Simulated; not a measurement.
# Cost against accuracy in the optics of TiS2, part 2 of 2

How far do the settings move the optical read-outs of TiS2?

DFT, PBE, plane-wave PAW, default files, scalar-relativistic, independent-particle optical response without local fields.

So far. Step 4 (Coarser mesh, 12×12×1): The strongest peak stays at 1.60 eV, in 52 % of the base run's time.

**6. Spin-orbit coupling (continued)**

Level of this step: DFT, PBE, plane-wave PAW, default files, with spin-orbit coupling, independent-particle optical response without local fields.

The absorbance of the free sheet has structure finer than the step of the table below, so its rows give means over 0.25 eV, whole bins alone (the curve runs from 0.3 to 10 eV). Peaks (eV: height): base run 1.600: 18.3, 3.850: 16.7, 6.700: 6.04, 7.900: 7.91; spin-orbit coupling 1.600: 18.1, 3.850: 16.5, 6.700: 6.02, 7.900: 7.92.

The runs together. Table of absorbance of the free sheet by photon energy; means over each step:

```
photon energy (eV)  base run (%)  spin-orbit coupling (%)
              0.50          1.05                     1.03
              0.75          2.25                     2.26
              1.00          3.53                     3.54
              1.25          5.09                     5.15
              1.50          13.5                     13.4
              1.75          12.4                     12.3
              2.00          6.07                     6.10
              2.25          4.00                     4.02
              2.50          2.97                     2.98
              2.75          3.40                     3.43
              3.00          6.02                     6.00
              3.25          6.60                     6.59
              3.50          7.41                     7.45
              3.75          12.6                     12.6
              4.00          14.9                     14.9
              4.25          13.6                     13.5
              4.50          12.4                     12.4
              4.75          12.2                     12.2
              5.00          12.1                     12.2
              5.25          9.97                     9.92
              5.50          8.95                     8.98
              5.75          8.22                     8.21
              6.00          5.81                     5.83
              6.25          4.13                     4.14
              6.50          4.64                     4.64
              6.75          4.76                     4.76
              7.00          2.40                     2.41
              7.25          2.05                     2.05
              7.50          2.32                     2.32
              7.75          5.17                     5.16
              8.00          6.97                     6.98
              8.25          4.96                     4.96
              8.50          5.42                     5.41
              8.75          5.51                     5.52
              9.00          9.49                     9.50
              9.25          9.95                     9.94
              9.50          10.1                     10.1
              9.75          11.2                     11.2
```

The strongest peak stays at 1.60 eV, at 6.9 times the base run's time.

**7. Uniaxial strain, x +6.0 %**

Deforming the cell changes overlaps and with them gaps and oscillator strengths.

This step: DFT, PBE, plane-wave PAW, default files, scalar-relativistic, independent-particle optical response without local fields.

input.yaml

```yaml
crystal:
  lattice:
    - [3.6173787774, 0.0, 0.0]
    - [-1.8086893887, 2.9554169022, 0.0]
    - [0.0, 0.0, 17.84]
  atoms:
    - { symbol: Ti, position: [0.0, 0.0, 0.5] }
    - { symbol: S, position: [0.3333333333, 0.6666666667, 0.4203677554] }
    - { symbol: S, position: [0.6666666667, 0.3333333333, 0.5796322446] }
kpoints:
  mp_grid: { grid: [12, 12, 1] }
scf:
  occupations: { method: fermi_dirac, width: 0.1 }
hamiltonian:
  xc: pbe
  pseudopotentials: { kind: paw }
output:
  optics:
    e_range: [0, 10]
    de: 0.05
    sigma: 0.1
    drude_damping: 0.03
    nscf_kmesh: { grid: [22, 22, 1] }
    bands: { spectra_wanted_up_to: 10 }
```

Command:

```console
dft run input.yaml --threads 4 --pin off --max-ram 8192MiB --backend cpu --events-out ev --progress --plain --runs-dir out
```

Numbers of over 12 decimals in the logs are rounded to 6 here.

Output:

```text
[...]
Crystal: 3 atoms, lattice volume = 190.725 Å³
Basis set: ecut = 420 eV, 3721 PW (Γ)
Bands: 16, of which v1, the nominal top of the filled ones, is band 12 counted from 1 (11 counted from 0)
[...]
k-points: 43 of 144
[...]
SCF 1 converged in 9 iterations: F = -4307.599714 eV  dr2 = 8.98e-12
[...]
SCF converged after 9 iterations
Free energy (F): -4307.599714 eV
[...]
Fermi energy:    -1.860570 eV
[...]
(head of the table of spectra)
# eps_inf(xx yy zz) = 9.952553 9.788197 3.389671
# eps_inf_bands = all
# eps_inf_summed_bands(xx yy zz) = 9.937275 9.773070 3.374265
# eps_inf_completed(xx yy zz) = 9.952553 9.788197 3.389671
# k_sum = mesh_cells
# eps2_relative_error = 0.0003
# eps_inf_relative_error = 0.0038
# smearing_carriers = left_out (output.optics.smearing_carriers)
# f_sum_n_eff(xx yy zz) = 16.682311 16.695664 16.670725 of n_electrons = 24.000000
# f_sum_n_eff_momentum_only(xx yy zz) = 17.987242 17.973890 18.036701
# n_bands = 40
# n_bands_set_by = photon_energy
# valid_up_to_ev = 16.554152
# evaluated_top_ev = 77.150000
# all_electron_strengths = true
# band_completion = completed
# lanczos_steps = 8
# wanted_up_to_ev = 10.000000
# change_inside_cells = 0.0006 (estimated)
```

Run time: 14 s. Hardware: 4 threads of AMD EPYC 9R45, shared host; peak memory 1.7 GiB; 55 s of CPU time.

Read-outs, printed or worked out from the files:

| Property | Result |
| --- | --- |
| static polarisability along x | 12.71 Å |
| onset (0.5 % absorbance, or the direct gap if higher) | 0.2763 eV |
| strongest absorbance peak | 3.502 eV |
| peak absorbance | 16.78 % |
| least direct gap on the mesh | 0.2763 eV |
| bands summed | 40 |
| spectra valid up to | 16.55 eV |
| program's estimate of the k-sum error in Im epsilon | 0.03 % |
| electrons in the f-sum | 16.68 |

The atoms keep their fractional positions in the strained cell; they aren't relaxed.

The strongest peak, at 1.60 eV before, now lies at 3.50 eV, at 1.7 times the base run's time.

**8. The ladder**

Missteps, static runs and runs along another axis are left out of this table.

Times are for 4 threads of AMD EPYC 9R45, shared host. Results by setting:

```
no.                        run  strongest absorbance peak (eV)   time  memory (GiB)
  1                   spectrum                           1.601  8.6 s           1.4
  2      coarser mesh, 12×12×1                           1.601  4.5 s           1.1
  3        spin-orbit coupling                           1.601   59 s           2.1
  4  uniaxial strain, x +6.0 %                           3.502   14 s           1.7
```

**9. What came out**

```yaml
strongest_absorbance_peak: 1.60 eV
peak_absorbance: 18.3 %
```

**Reading.** In the base run the highest peak of the absorbance, the carriers’ rise at the lowest energies apart, is 18.3 % of normally incident light, at 1.60 eV (E ∥ x, up to 10 eV). The carriers' damping of 0.03 eV is typed, not computed; it shapes the response at the lowest energies. The run has no spin polarisation; magnetic order or correlation, untested here, could change the spectrum. In the base run the cell is 17.8 Å high, and the in-plane polarisability is (ε − 1) times that height over 4π; a run in another cell uses its own height. The gap is so small that the smearing puts carriers across it; at a true gap they would be absent, and excitons are missing too. The Fermi-Dirac width of 0.1 eV acts as an electron temperature of 1200 K in the carriers' term.

[Logs are printed without paths, hosts, clocks, repeated set-up lines and the standing remarks that a program may print on its own settings, such as how far it seeks lower states.]

[Hosts, paths, dates, database ids (printed as entryN), source tags and the programs' standing remarks are cut or masked in the printed files.]
